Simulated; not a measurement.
# LaCrSb3: parallel and opposed starts

Does LaCrSb3 prefer parallel or opposed moments?

Method: PBEsol; plane-wave spin-polarised DFT, collinear, default PAW files, self-consistent single point.

In doubt: warnings of the run leave room for a lower electronic state, so energies may not be the lowest and differences between runs may mislead.

**1. Set-up**

Symmetry: Pbcm, No. 57, orthorhombic system. The conventional cell has a = 13.383 Å, b = 6.219 Å, c = 6.324 Å, α = 90.00°, β = 90.00°, γ = 90.00°. Nearest to La lie 9 Sb at 3.33 to 3.40 Å and 2 Cr at 3.70 Å. Nearest to Cr lie 6 Sb at 2.74 to 2.79 Å and 2 Cr at 3.16 Å and 2 La at 3.70 Å. Nearest to Sb lie 4 Cr at 2.74 to 2.75 Å and 1 Sb at 3.20 Å and 1 La at 3.37 Å. Nearest to Sb lie 2 Cr at 2.79 Å and 1 Sb at 3.20 Å and 4 La at 3.33 to 3.40 Å. Nearest to Sb lie 4 Sb at 3.11 to 3.16 Å and 4 La at 3.37 Å. Farther neighbours are not listed.

**2. Order 1, typed as ferro ++++**

A self-consistent run from these starting moments shows which magnetic state they lead to.

All moments start parallel, the simplest order.

Input file input.yaml:

```yaml
crystal:
  lattice:
    - [13.3831012402, 0.0, 0.0]
    - [0.0, 6.2188672001, 0.0]
    - [0.0, 0.0, 6.3244364701]
  atoms:
    - { symbol: La, position: [0.68948235, 0.50410254, 0.25] }
    - { symbol: La, position: [0.31051765, 0.49589746, 0.75] }
    - { symbol: La, position: [0.68948235, 0.99589746, 0.75] }
    - { symbol: La, position: [0.31051765, 0.00410254, 0.25] }
    - { symbol: Cr, position: [0.09043466, 0.75, 0.5], spin: 2.5 }
    - { symbol: Cr, position: [0.90956534, 0.25, 0.0], spin: 2.5 }
    - { symbol: Cr, position: [0.90956534, 0.25, 0.5], spin: 2.5 }
    - { symbol: Cr, position: [0.09043466, 0.75, 0.0], spin: 2.5 }
    - { symbol: Sb, position: [0.93673388, 0.60626274, 0.25] }
    - { symbol: Sb, position: [0.06326612, 0.39373726, 0.75] }
    - { symbol: Sb, position: [0.93673388, 0.89373726, 0.75] }
    - { symbol: Sb, position: [0.06326612, 0.10626274, 0.25] }
    - { symbol: Sb, position: [0.78308877, 0.99979486, 0.25] }
    - { symbol: Sb, position: [0.21691123, 0.00020513, 0.75] }
    - { symbol: Sb, position: [0.78308877, 0.50020514, 0.75] }
    - { symbol: Sb, position: [0.21691123, 0.49979487, 0.25] }
    - { symbol: Sb, position: [0.49854842, 0.75, 0.5] }
    - { symbol: Sb, position: [0.50145158, 0.25, 0.0] }
    - { symbol: Sb, position: [0.50145158, 0.25, 0.5] }
    - { symbol: Sb, position: [0.49854842, 0.75, 0.0] }
magnetization:
  spin_polarized: true
kpoints:
  mp_grid: { grid: [4, 8, 8] }
hamiltonian:
  xc: pbesol
scf:
  occupations: { method: fermi_dirac, width: 0.1 }
checkpoint:
  write: ground.run
  compress: false
  write_wavefunctions: false
  write_every: 100000
```

Started as:

```
> dft run input.yaml --threads 32 --pin off --max-ram 143360MiB --backend cuda --events-out ev --progress --plain --runs-dir out
```

Numbers of over 12 decimals in the logs are rounded to 6 here.

Output:

```text
Engine: dft, aarch64-unknown-linux-gnu
Pseudopotentials: kind: paw
Pseudopotential: La, paw, valence charge 11, recommended cutoff 420 eV (normal), La.paw
Pseudopotential: Cr, paw, valence charge 14, recommended cutoff 420 eV (normal), Cr.paw
Pseudopotential: Sb, paw, valence charge 15, recommended cutoff 420 eV (normal), Sb.paw
Functional definition: PBEsol
  exchange = pbesol_x
  correlation = pbesol_c
concurrent solve slots: 30 of 32 are kept, ahead of what memory takes: no pass of the eigensolver takes more rounds on 30
device memory: the entry about to start is reckoned to put 40.4 GiB on a device that reports 182.5 GiB free
GPU FFT provider: cuFFT
GPU libraries: cuBLAS 13.8.1, cuFFT 12.4.0, cuSOLVER 12.3.2
GPU matrix products: emulated (plane waves: as basis.precision tells), large ones in fixed point in workspaces of 1.00 GiB
Crystal: 20 atoms, lattice volume = 526.368 Å³
Basis set: ecut = 420 eV, 10289 PW (Γ)
Bands: 174, of which v1, the nominal top of the filled ones, is band 140 counted from 1 (139 counted from 0)
Symmetry: 8 space group operations
Space group: Pbcm (ITA 57), of the structure as read, at distance tolerance 8.1e-5 Å
Magnetic group: BNS 57.377 (UNI 475), of the structure as read, at distance tolerance 8.1e-5 Å
k-points: 75 of 256
Non-local potential: La, projectors of the file, l = 0: 3, l = 1: 2, l = 2: 2, l = 3: 3
Non-local potential: Cr, projectors of the file, l = 0: 3, l = 1: 2, l = 2: 3, l = 3: 1
Non-local potential: Sb, projectors of the file, l = 0: 2, l = 1: 2, l = 2: 2, l = 3: 2
PAW form: soft (Blöchl's): semilocal exchange-correlation on the pseudo side does not see the compensation charge
PAW frozen core: La, regenerated for the run's functional, and the local potential with it (the file was generated under x = pbe(κ = 0.804, μ = 0.219515), c = pbe(β = 0.066725))
PAW frozen core: Cr, regenerated for the run's functional, and the local potential with it (the file was generated under x = pbe(κ = 0.804, μ = 0.219515), c = pbe(β = 0.066725))
PAW frozen core: Sb, regenerated for the run's functional, and the local potential with it (the file was generated under x = pbe(κ = 0.804, μ = 0.219515), c = pbe(β = 0.066725))
PAW one-centre angular grid: La, 590 points (default); XC on 64 Gauss nodes
PAW one-centre angular grid: Cr, 590 points (default); XC on 64 Gauss nodes
PAW one-centre angular grid: Sb, 590 points (default); XC on 64 Gauss nodes
Initial density: superposition of atomic densities (chi_scale 0.1, normalization cell, long waves kept (reshape's long-wave potential 0.96 eV rms))
Starting moments: Σ|m| = 10 μB on 4 of 20 sites
Initial wavefunctions: pseudopotential atomic-orbital guess
GPU buffer pool allocated for 182250 grid points (all kernels)
GPU transforms: local potential and band sums: pruned to the plane-wave sphere, on 90×45×45
Functional: x = pbesol(κ = 0.804, μ = 0.123457), c = pbesol(β = 0.046)
SCF iter   1: F=—  HF=-114898.049482 eV  |F-HF|=—  |Δ(HF+E_count)|=         —  Δρ=1.89e-1 (↑1.89e-1 ↓1.13e-1)  dr2=1.80e3  dr2_m=1.26e1  M=4.099 μB ∫|m|=4.151 μB  β_m=0.30  ethr=3.10e-3  ⟨swp⟩=6.6  Hψ=95204  notcnv=0
Mixer restart at iter 1: flushing history
preconditioner: auto → Kerker (q_TF=auto, 2.456 Å⁻¹)  [metal: Δε(μ)=0.001 eV  Ē_g=4.213 eV  σ=0.100 eV  W_gap=0.00  n_scr=146 (ndim 8)  ℏωp=15.9 eV  f_vac=0.000  D(μ)=77.04/eV (n_scr^D=1192)]
spin=Collinear: Kerker preconditioning applied to the charge; magnetization (m = ρ↑ − ρ↓) channel mixes plain (no charge-response kernel on spin).
SCF iter   2: F=—  HF=-114958.089363 eV  |F-HF|=—  |Δ(HF+E_count)|=    6.00e1  Δρ=7.50e-2 (↑7.50e-2 ↓4.19e-2)  dr2=1.05e2  dr2_m=1.09e1  M=12.766 μB ∫|m|=13.845 μB  β_m=0.27  ethr=3.10e-3  ⟨swp⟩=17.0  Hψ=198299  notcnv=0  defer=260
SCF iter   3: F=—  HF=-114953.791105 eV  |F-HF|=—  |Δ(HF+E_count)|=    4.30e0  Δρ=3.72e-2 (↑3.72e-2 ↓2.75e-2)  dr2=7.16e1  dr2_m=2.24e0  M=11.061 μB ∫|m|=12.345 μB  β_m=0.44  ethr=3.10e-3  ⟨swp⟩=5.1  Hψ=62227  notcnv=0  defer=681
SCF iter   4: F=—  HF=-114948.782541 eV  |F-HF|=—  |Δ(HF+E_count)|=    5.01e0  Δρ=9.66e-3 (↑9.66e-3 ↓6.15e-3)  dr2=1.50e1  dr2_m=5.32e-2  M=10.433 μB ∫|m|=12.144 μB  β_m=0.44  ethr=3.10e-3  ⟨swp⟩=15.3  Hψ=163540  notcnv=1  defer=406
SCF iter   5: F=—  HF=-114949.103811 eV  |F-HF|=—  |Δ(HF+E_count)|=   3.21e-1  Δρ=7.32e-3 (↑7.32e-3 ↓6.11e-3)  dr2=3.66e0  dr2_m=1.22e-2  M=10.333 μB ∫|m|=12.658 μB  β_m=0.65  ethr=3.10e-3  ⟨swp⟩=11.3  Hψ=93752  notcnv=0  defer=241
SCF iter   6: F=—  HF=-114948.719147 eV  |F-HF|=—  |Δ(HF+E_count)|=   3.85e-1  Δρ=2.68e-3 (↑2.68e-3 ↓2.38e-3)  dr2=5.35e-1  dr2_m=3.10e-3  M=10.526 μB ∫|m|=13.180 μB  β_m=0.64  ethr=1.31e-3  ⟨swp⟩=8.8  Hψ=58762  notcnv=0  defer=321
SCF iter   7: F=—  HF=-114948.614230 eV  |F-HF|=—  |Δ(HF+E_count)|=   1.05e-1  Δρ=3.36e-3 (↑3.36e-3 ↓1.15e-3)  dr2=2.08e-1  dr2_m=8.81e-3  M=10.377 μB ∫|m|=13.213 μB  β_m=0.82  ethr=1.91e-4  ⟨swp⟩=5.6  Hψ=48390  notcnv=0  defer=126
SCF iter   8: F=—  HF=-114948.671976 eV  |F-HF|=—  |Δ(HF+E_count)|=         —  Δρ=2.36e-3 (↑2.36e-3 ↓1.19e-3)  dr2=1.12e-1  dr2_m=7.72e-3  M=10.331 μB ∫|m|=13.137 μB  β_m=0.82  ethr=7.44e-5  ⟨swp⟩=5.0  Hψ=45068  notcnv=0  defer=36
SCF iter   9: F=—  HF=-114948.667349 eV  |F-HF|=—  |Δ(HF+E_count)|=   4.63e-3  Δρ=1.23e-3 (↑1.23e-3 ↓1.05e-3)  dr2=4.09e-2  dr2_m=3.71e-3  M=10.318 μB ∫|m|=13.102 μB  β_m=0.71  ethr=3.99e-5  ⟨swp⟩=4.9  Hψ=52649  notcnv=0  defer=76
SCF iter  10: F=—  HF=-114948.662191 eV  |F-HF|=—  |Δ(HF+E_count)|=   5.16e-3  Δρ=6.70e-4 (↑5.77e-4 ↓6.70e-4)  dr2=7.47e-3  dr2_m=1.52e-3  M=10.298 μB ∫|m|=13.064 μB  β_m=0.96  ethr=1.46e-5  ⟨swp⟩=5.3  Hψ=57196  notcnv=0  defer=114
SCF iter  11: F=—  HF=-114948.661316 eV  |F-HF|=—  |Δ(HF+E_count)|=   8.75e-4  Δρ=2.52e-4 (↑1.52e-4 ↓2.52e-4)  dr2=2.50e-4  dr2_m=1.79e-4  M=10.278 μB ∫|m|=13.019 μB  β_m=0.98  ethr=2.67e-6  ⟨swp⟩=4.1  Hψ=54579  notcnv=0  defer=80
SCF iter  12: F=—  HF=-114948.661290 eV  |F-HF|=—  |Δ(HF+E_count)|=   2.55e-5  Δρ=6.22e-5 (↑5.70e-5 ↓6.22e-5)  dr2=3.23e-5  dr2_m=1.35e-5  M=10.274 μB ∫|m|=13.006 μB  β_m=0.99  ethr=8.92e-8  ⟨swp⟩=2.7  Hψ=48783  notcnv=0  defer=21
SCF iter  13: F=—  HF=-114948.661281 eV  |F-HF|=—  |Δ(HF+E_count)|=   9.23e-6  Δρ=1.32e-5 (↑1.32e-5 ↓8.35e-6)  dr2=2.77e-6  dr2_m=1.09e-7  M=10.273 μB ∫|m|=13.002 μB  β_m=0.99  ethr=1.16e-8  ⟨swp⟩=2.5  Hψ=47195  notcnv=0  defer=10
SCF iter  14: F=—  HF=-114948.661281 eV  |F-HF|=—  |Δ(HF+E_count)|=   2.91e-7  Δρ=5.60e-6 (↑5.60e-6 ↓2.83e-6)  dr2=1.39e-6  dr2_m=3.75e-8  M=10.273 μB ∫|m|=13.002 μB  β_m=0.92  ethr=9.90e-10  ⟨swp⟩=2.3  Hψ=47449  notcnv=0  defer=6
SCF iter  15: F=—  HF=-114948.661281 eV  |F-HF|=—  |Δ(HF+E_count)|=   1.37e-7  Δρ=2.28e-6 (↑2.28e-6 ↓7.15e-7)  dr2=4.66e-8  dr2_m=5.06e-9  M=10.273 μB ∫|m|=13.002 μB  β_m=0.96  ethr=4.97e-10  ⟨swp⟩=2.4  Hψ=43366  notcnv=0  defer=5
SCF iter  16: F=-114948.661281 eV  HF=-114948.661281 eV  |F-HF|=5.42e-8  |Δ(HF+E_count)|=   7.95e-9  Δρ=2.13e-6 (↑2.13e-6 ↓6.75e-7)  dr2=5.55e-8  dr2_m=2.80e-9  M=10.273 μB ∫|m|=13.002 μB  ethr=1.67e-11  ⟨swp⟩=1.8  Hψ=84616  notcnv=0
SCF 1 converged in 16 iterations: F = -114948.661281 eV  dr2 = 5.55e-8
  greatest PAW one-centre occupation: 1.000 electrons in one spin orbital (limit 2), on the Cr atom at site 7 (counted from 0), in its partial waves of l = 0
WARN: an SCF from antiferromagnetic starting moments (0.00, 0.00, 0.00, 0.00, -2.73, 2.73, -2.73, 2.73, 0.00, 0.00, 0.00, 0.00, 0.00, 0.00, 0.00, 0.00, 0.00, 0.00, 0.00, 0.00 Bohr magnetons, atom by atom) was not made, by what the run has read of turns of its moments that order reads lower: the deck asks for what bars it, or types moments that do (magnetization.spin_polarized, in the input reference, names some of th [...]
SCF converged after 16 iterations
Magnetization: 10.2728 μB (145.1364 up, 134.8636 down)
Absolute magnetization: 13.0365 μB (∫|ρ↑−ρ↓|, with the PAW one-centre terms)
Spin contamination: 1.1204 ħ² per cell (⟨S²⟩ above its minimum at these occupations)
Per-site moments (μB) at R_I (Å): [(-0.00736277, 1.372582), (-0.00736277, 1.372582), (-0.00736277, 1.372582), (-0.00736277, 1.372582), (2.666662, 1.131946), (2.666662, 1.131946), (2.666662, 1.131946), (2.666662, 1.131946), (-0.103653, 1.131946), (-0.103653, 1.131946), (-0.103653, 1.131946), (-0.103653, 1.131946), (-0.073479, 1.151021), (-0.073479, 1.151021), (-0.073479, 1.151021), (-0.073479, 1.151021), (-0.00178929, 1.282741), (-0.00178929, 1.282741), (-0.00178929, 1.282741), (-0.00178929, 1.282741)]
Free energy (F): -114948.661281 eV
Harris-Foulkes:  -114948.661281 eV  (|F-HF|=5.42e-8)
Internal energy: -114948.284408 eV  (E = F + TS)
E sigma→0 (E₀):  -114948.472844 eV
Entropy (-TS):   -0.376873 eV (-18.844 meV/atom)
Fermi energy:    11.517951 eV
--- Per-component energies (eV) ---
  E_band       = -2825.283426
  E_kinetic    = 4628.810500
  E_local      = -31506.181362  (includes V_loc(G=0)·N_el)
  E_nonlocal   = 5105.488419
  E_hartree    = 14294.661267
  E_xc         = -2753.914426
  E_vxc        = -2454.330672  (∫ρ·V_xc dr)
  E_paw        = -80006.962084  (= ΣΔE_a)
  E_vpaw       = -7188.423923  (= ΣTr[D̂ρ^β])
  E_aug_tail   = 0.001408  (compensation charges beyond the density's cutoff)
  E_ewald      = -24715.488449
  E_core_change = 5.300320  (= ΣΔE_core)
  E_smearing   = -0.376873  (= −TS)
  E_closure    = -0.000000  (closes the sum)
  Σ components = -114948.661281   (vs F -114948.661281, Δ=0.00e0)
```

The job ended after 13 s (1 × NVIDIA GB200 with 32 threads of Arm Neoverse V2, shared host; peak memory 1.5 GiB).

Site moment by atom:

```tsv
atom	site moment (μB)
La1	-0.01
La2	-0.01
La3	-0.01
La4	-0.01
Cr5	2.67
Cr6	2.67
Cr7	2.67
Cr8	2.67
Sb9	-0.10
Sb10	-0.10
Sb11	-0.10
Sb12	-0.10
Sb13	-0.07
Sb14	-0.07
Sb15	-0.07
Sb16	-0.07
Sb17	0.00
Sb18	0.00
Sb19	0.00
Sb20	0.00
```

The run ends ferromagnetic, with moments up to 2.67 μB.

**3. Run 2 (antiferro +−−+)**

Opposed moments come next; the k mesh has the same density, so that energies compare.

input.yaml, as its differences from that of step 2:

```diff
@@ -11,4 +11,4 @@
     - { symbol: Cr, position: [0.09043466, 0.75, 0.5], spin: 2.5 }
-    - { symbol: Cr, position: [0.90956534, 0.25, 0.0], spin: 2.5 }
-    - { symbol: Cr, position: [0.90956534, 0.25, 0.5], spin: 2.5 }
+    - { symbol: Cr, position: [0.90956534, 0.25, 0.0], spin: -2.5 }
+    - { symbol: Cr, position: [0.90956534, 0.25, 0.5], spin: -2.5 }
     - { symbol: Cr, position: [0.09043466, 0.75, 0.0], spin: 2.5 }
```

Output:

```text
[...]
Crystal: 20 atoms, lattice volume = 526.368 Å³
Basis set: ecut = 420 eV, 10289 PW (Γ)
Bands: 174, of which v1, the nominal top of the filled ones, is band 140 counted from 1 (139 counted from 0)
Symmetry: 4 space group operations
[...]
k-points: 75 of 256 (time reversal used)
[...]
Starting moments: Σ|m| = 10 μB on 4 of 20 sites
Starting magnetic order: antiferromagnet; an inversion exchanges its spin sublattices: spin-degenerate at every k-point
[...]
SCF iter   1: F=—  HF=-114900.770736 eV  |F-HF|=—  |Δ(HF+E_count)|=         —  Δρ=1.50e-1 (↑1.50e-1 ↓1.50e-1)  dr2=1.65e3  dr2_m=1.24e1  M=0.000 μB ∫|m|=3.313 μB  β_m=0.30  ethr=3.10e-3  ⟨swp⟩=6.5  Hψ=95684  notcnv=0
[...]
SCF iter   2: F=—  HF=-114958.265677 eV  |F-HF|=—  |Δ(HF+E_count)|=    5.75e1  Δρ=6.18e-2 (↑6.18e-2 ↓6.18e-2)  dr2=1.20e2  dr2_m=1.20e1  M=-0.000 μB ∫|m|=14.619 μB  β_m=0.27  ethr=3.10e-3  ⟨swp⟩=16.8  Hψ=199551  notcnv=0  defer=350
[...]
SCF iter  18: F=-114948.133346 eV  HF=-114948.133346 eV  |F-HF|=1.86e-8  |Δ(HF+E_count)|=   1.63e-9  Δρ=7.87e-7 (↑6.66e-7 ↓7.87e-7)  dr2=1.84e-8  dr2_m=3.91e-10  M=-0.000 μB ∫|m|=11.696 μB  ethr=8.54e-12  ⟨swp⟩=1.9  Hψ=81587  notcnv=0
SCF 1 converged in 18 iterations: F = -114948.133346 eV  dr2 = 1.84e-8
[...]
Starting moments: Σ|m| = 10 μB on 4 of 20 sites; this step starts from the density that it was given
[...]
iter 1 solved again at ethr=6.59e-12 eV; its pass at ethr=3.57e-7 eV (dr2=1.85e-8 eV) is discarded
[...]
SCF iter   3: F=—  HF=-114948.134570 eV  |F-HF|=—  |Δ(HF+E_count)|=   2.14e-1  Δρ=9.57e-4 (↑9.57e-4 ↓7.71e-4)  dr2=4.35e-2  dr2_m=1.83e-4  M=-0.136 μB ∫|m|=11.743 μB  ethr=4.12e-7  ⟨swp⟩=1.6  Hψ=91053  notcnv=0
an SCF along what the orbitals of the run's state read of its open shells (or to have them read: on a GPU, or by another smearing), with the run's symmetry operations kept, reached no lower state that the run goes on to. This is no proof of a minimum
[...]
SCF converged after 18 iterations
Magnetization: -0.0000 μB (140.0000 up, 140.0000 down)
Absolute magnetization: 11.7239 μB (∫|ρ↑−ρ↓|, with the PAW one-centre terms)
[...]
Per-site moments (μB) at R_I (Å): [(-0.013444, 1.372582), (0.013444, 1.372582), (-0.013444, 1.372582), (0.013444, 1.372582), (2.473169, 1.131946), (-2.473183, 1.131946), (-2.473183, 1.131946), (2.473169, 1.131946), (0.00595854, 1.131946), (-0.00595786, 1.131946), (0.00595854, 1.131946), (-0.00595786, 1.131946), (0.048568, 1.151021), (-0.048569, 1.151021), (0.048568, 1.151021), (-0.048568561717 [...]
Free energy (F): -114948.133346 eV
[...]
Internal energy: -114947.626418 eV  (E = F + TS)
E sigma→0 (E₀):  -114947.879882 eV
Entropy (-TS):   -0.506928 eV (-25.346 meV/atom)
Fermi energy:    11.565682 eV
[...]
```

The job ended after 56 s (1 × NVIDIA GB200 with 32 threads; peak memory 14 GiB; 13 min of CPU time).

Site moment by atom:

```tsv
atom	site moment (μB)
La1	-0.01
La2	0.01
La3	-0.01
La4	0.01
Cr5	2.47
Cr6	-2.47
Cr7	-2.47
Cr8	2.47
Sb9	0.01
Sb10	-0.01
Sb11	0.01
Sb12	-0.01
Sb13	0.05
Sb14	-0.05
Sb15	0.05
Sb16	-0.05
Sb17	-0.01
Sb18	0.01
Sb19	0.01
Sb20	-0.01
```

The run ends antiferromagnetic, with moments up to 2.47 μB, 26.4 meV an atom above the first run in free energy.

**4. Run 3 (antiferro +−+−)**

The density is converged from the given moments; the state reached depends on that start.

input.yaml, as its differences from that of step 3:

```diff
@@ -12,4 +12,4 @@
     - { symbol: Cr, position: [0.90956534, 0.25, 0.0], spin: -2.5 }
-    - { symbol: Cr, position: [0.90956534, 0.25, 0.5], spin: -2.5 }
-    - { symbol: Cr, position: [0.09043466, 0.75, 0.0], spin: 2.5 }
+    - { symbol: Cr, position: [0.90956534, 0.25, 0.5], spin: 2.5 }
+    - { symbol: Cr, position: [0.09043466, 0.75, 0.0], spin: -2.5 }
     - { symbol: Sb, position: [0.93673388, 0.60626274, 0.25] }
```

Output:

```text
[...]
GPU FFT provider: cuFFT
GPU libraries: cuBLAS 13.8.1, cuFFT 12.4.0, cuSOLVER 12.3.2
[...]
Crystal: 20 atoms, lattice volume = 526.368 Å³
Basis set: ecut = 420 eV, 10289 PW (Γ)
Bands: 174, of which v1, the nominal top of the filled ones, is band 140 counted from 1 (139 counted from 0)
Symmetry: 4 space group operations
[...]
k-points: 102 of 256
[...]
Free energy (F): -114948.603964 eV
[...]
Internal energy: -114948.152809 eV  (E = F + TS)
E sigma→0 (E₀):  -114948.378387 eV
Entropy (-TS):   -0.451156 eV (-22.558 meV/atom)
Fermi energy:    11.575524 eV
[...]
[key lines of the parts left out:]
SCF converged after 18 iterations
Magnetization: -0.0000 μB (140.0000 up, 140.0000 down)
```

Wall time 20 s (1 × NVIDIA GB200 with 32 threads); peak memory 1.6 GiB; 5.5 min of CPU time.

Site moment by atom:

```tsv
atom	site moment (μB)
La1	0.00
La2	0.00
La3	0.00
La4	0.00
Cr5	2.67
Cr6	-2.67
Cr7	2.67
Cr8	-2.67
Sb9	0.00
Sb10	0.00
Sb11	0.00
Sb12	0.00
Sb13	0.00
Sb14	0.00
Sb15	0.00
Sb16	0.00
Sb17	-0.01
Sb18	0.01
Sb19	-0.01
Sb20	0.01
```

The run ends antiferromagnetic, with moments up to 2.67 μB, 2.87 meV an atom above the first run in free energy.

[end of part 1 of 2]

[Logs and program files are shortened in this print: banners, set-up blocks, solver, clock and traceback lines can be left out without a mark of their own.]

[Logs are printed without paths, hosts, clocks, repeated set-up lines and the standing remarks that a program may print on its own settings, such as how far it seeks lower states.]

[Hosts, paths, dates, database ids (printed as entryN), source tags and the programs' standing remarks are cut or masked in the printed files.]

[Where a cell is said to come from a database of computed structures, the database is the Materials Project.]
